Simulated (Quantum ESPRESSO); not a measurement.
**Magnetic state of PRu from several starts**

A self-consistent run ends on one state, which hangs on the start. Several orders of PRu are started in Quantum ESPRESSO and their energies compared.

Method: LDA; plane waves with GBRV 1.5 LDA potentials, no spin-orbit coupling, in Quantum ESPRESSO 7.5.

This is a report of a sequence of runs, with most program output left out.

## 1. The starting structure

It takes space group Pnma (No. 62, orthorhombic). Conventional cell: a = 5.533 Å, b = 3.185 Å, c = 6.131 Å, α = 90.00°, β = 90.00°, γ = 90.00°. Nearest to P lie 6 Ru at 2.33 to 2.55 Å. Nearest to Ru lie 6 P at 2.33 to 2.55 Å. Farther neighbours are not listed.

The cell comes from Materials Project 2023-11-01, a database of computed structures, and need not be the stable phase.

## 2. Start 1: ferro ++++

The signs are those of the starting moments on the seeded atoms, the atoms that are given a moment.

The input, pw.in:

```
&CONTROL
  calculation = 'scf'
  prefix = 'pwscf'
  outdir = './tmp'
  pseudo_dir = './pseudo'
  disk_io = 'nowf'
/
&SYSTEM
  ibrav = 0
  nat = 8
  ntyp = 2
  ecutwfc = 40
  ecutrho = 280
  nbnd = 58
  occupations = 'smearing'
  smearing = 'fd'
  degauss = 0.00734986
  nspin = 2
  starting_magnetization(1) = 0
  starting_magnetization(2) = 0.0938
/
&ELECTRONS
  conv_thr = 1.6d-08
  electron_maxstep = 150
  mixing_beta = 0.3
/
ATOMIC_SPECIES
P      30.9738 p_lda_v1.5.uspp.F.UPF
Ru    101.0700 ru_lda_v1.2.uspp.F.UPF
CELL_PARAMETERS angstrom
   5.5333869869    0.0000000000    0.0000000000
   0.0000000000    3.1849343500    0.0000000000
   0.0000000000    0.0000000000    6.1312627877
ATOMIC_POSITIONS crystal
P       0.6897115700    0.2500000000    0.0658552800
P       0.3102884300    0.7500000000    0.9341447200
P       0.1897115700    0.2500000000    0.4341447200
P       0.8102884300    0.7500000000    0.5658552800
Ru      0.4860591900    0.2500000000    0.7071238800
Ru      0.5139408100    0.7500000000    0.2928761200
Ru      0.9860591900    0.2500000000    0.7928761200
Ru      0.0139408100    0.7500000000    0.2071238800
K_POINTS automatic
6 8 4 0 0 0
```

Command:

```
OMP_NUM_THREADS=1 mpirun -n 4 pw.x -nk 4 -in pw.in > pw.out
```

Run time: 2.3 min. Hardware: 4 MPI ranks of Arm Neoverse V2, shared host; peak memory 0.74 GiB; 9.3 min of CPU time.

Spin moment in the atom's sphere by atom:

| atom | spin moment in the atom's sphere (μB) |
| --- | --- |
| P1 | 0.0000 |
| P2 | 0.0000 |
| P3 | 0.0000 |
| P4 | 0.0000 |
| Ru5 | 0.0001 |
| Ru6 | 0.0001 |
| Ru7 | 0.0001 |
| Ru8 | 0.0001 |

Read from the output:

| Item | Value |
| --- | --- |
| smearing term TS | 0.1417 eV |
| magnetization | 0 μB |
| absolute magnetization | 0 μB |
| final state | non-magnetic |

## 3. Start 2: antiferro +−+−

pw.in, as its differences from that of step 2:

```diff
@@ -10,6 +10,6 @@
   nat = 8
-  ntyp = 2
+  ntyp = 3
   ecutwfc = 40
   ecutrho = 280
-  nbnd = 58
+  nbnd = 55
   occupations = 'smearing'
@@ -20,2 +20,3 @@
   starting_magnetization(2) = 0.0938
+  starting_magnetization(3) = -0.0938
 /
@@ -28,3 +29,4 @@
 P      30.9738 p_lda_v1.5.uspp.F.UPF
-Ru    101.0700 ru_lda_v1.2.uspp.F.UPF
+Ru1   101.0700 ru_lda_v1.2.uspp.F.UPF
+Ru2   101.0700 ru_lda_v1.2.uspp.F.UPF
 CELL_PARAMETERS angstrom
@@ -38,6 +40,6 @@
 P       0.8102884300    0.7500000000    0.5658552800
-Ru      0.4860591900    0.2500000000    0.7071238800
-Ru      0.5139408100    0.7500000000    0.2928761200
-Ru      0.9860591900    0.2500000000    0.7928761200
-Ru      0.0139408100    0.7500000000    0.2071238800
+Ru1     0.4860591900    0.2500000000    0.7071238800
+Ru2     0.5139408100    0.7500000000    0.2928761200
+Ru1     0.9860591900    0.2500000000    0.7928761200
+Ru2     0.0139408100    0.7500000000    0.2071238800
 K_POINTS automatic
```

Run time: 2.5 min. Hardware: 4 MPI ranks; peak memory 0.84 GiB.

The spin moment in the atom's sphere vanishes on all atoms.

Numbers from this step:

- smearing term TS: 0.1417 eV
- magnetization: 0 μB
- absolute magnetization: 0 μB
- final state: non-magnetic

## 4. Start 3: antiferro +−−+

pw.in, as its differences from that of step 3:

```diff
@@ -42,4 +42,4 @@
 Ru2     0.5139408100    0.7500000000    0.2928761200
-Ru1     0.9860591900    0.2500000000    0.7928761200
-Ru2     0.0139408100    0.7500000000    0.2071238800
+Ru2     0.9860591900    0.2500000000    0.7928761200
+Ru1     0.0139408100    0.7500000000    0.2071238800
 K_POINTS automatic
```

The job ended after 2.5 min (4 MPI ranks; peak memory 0.84 GiB).

Spin moment in the atom's sphere by atom:

| atom | spin moment in the atom's sphere (μB) |
| --- | --- |
| P1 | 0.0000 |
| P2 | 0.0000 |
| P3 | 0.0000 |
| P4 | 0.0000 |
| Ru5 | -0.0002 |
| Ru6 | 0.0003 |
| Ru7 | 0.0003 |
| Ru8 | -0.0002 |

This step gave:

- smearing term TS: 0.1417 eV
- magnetization: 0 μB
- absolute magnetization: 0 μB
- final state: non-magnetic

## 5. Energies of the orders

An order is kept where moments of 0.15 μB or more survive with the typed signs; meshes match where a doubled cell samples the same k points as the first cell.

Orders:

| start | final state | typed order kept | energy over the lowest (meV a seeded atom) | largest site moment (μB) | net moment (μB a cell of the first run) | mesh matched | CPU time (s) |
| --- | --- | --- | --- | --- | --- | --- | --- |
| ferro ++++ | non-magnetic | no | 0 | 0 | 7.00e-4 | yes | 558.3 |
| antiferro +-+- | non-magnetic | no | 0 | 0 | 0 | yes | 590.1 |
| antiferro +--+ | non-magnetic | no | 0 | 0 | 0 | yes | 592.2 |

## 6. Results

* lowest state found: non-magnetic (from ferro ++++, antiferro +-+- and antiferro +--+)
* largest site moment: 0 μB

In words: The lowest state carries no moment, and no start kept one. Only these 3 starts were compared; other wavevectors, canted and longer-period orders were not. Energies are free energies at an electronic temperature of 1160 K, which lowers moments and differences where the moments are itinerant.

[Logs and program files are shortened in this print: banners, set-up blocks, solver, clock and traceback lines can be left out without a mark of their own.]

[Logs are printed without paths, hosts, clocks, repeated set-up lines and the standing remarks that a program may print on its own settings, such as how far it seeks lower states.]

[Hosts, paths, dates, database ids (printed as entryN), source tags and the programs' standing remarks are cut or masked in the printed files.]

[Where a cell is said to come from a database of computed structures, the database is the Materials Project.]
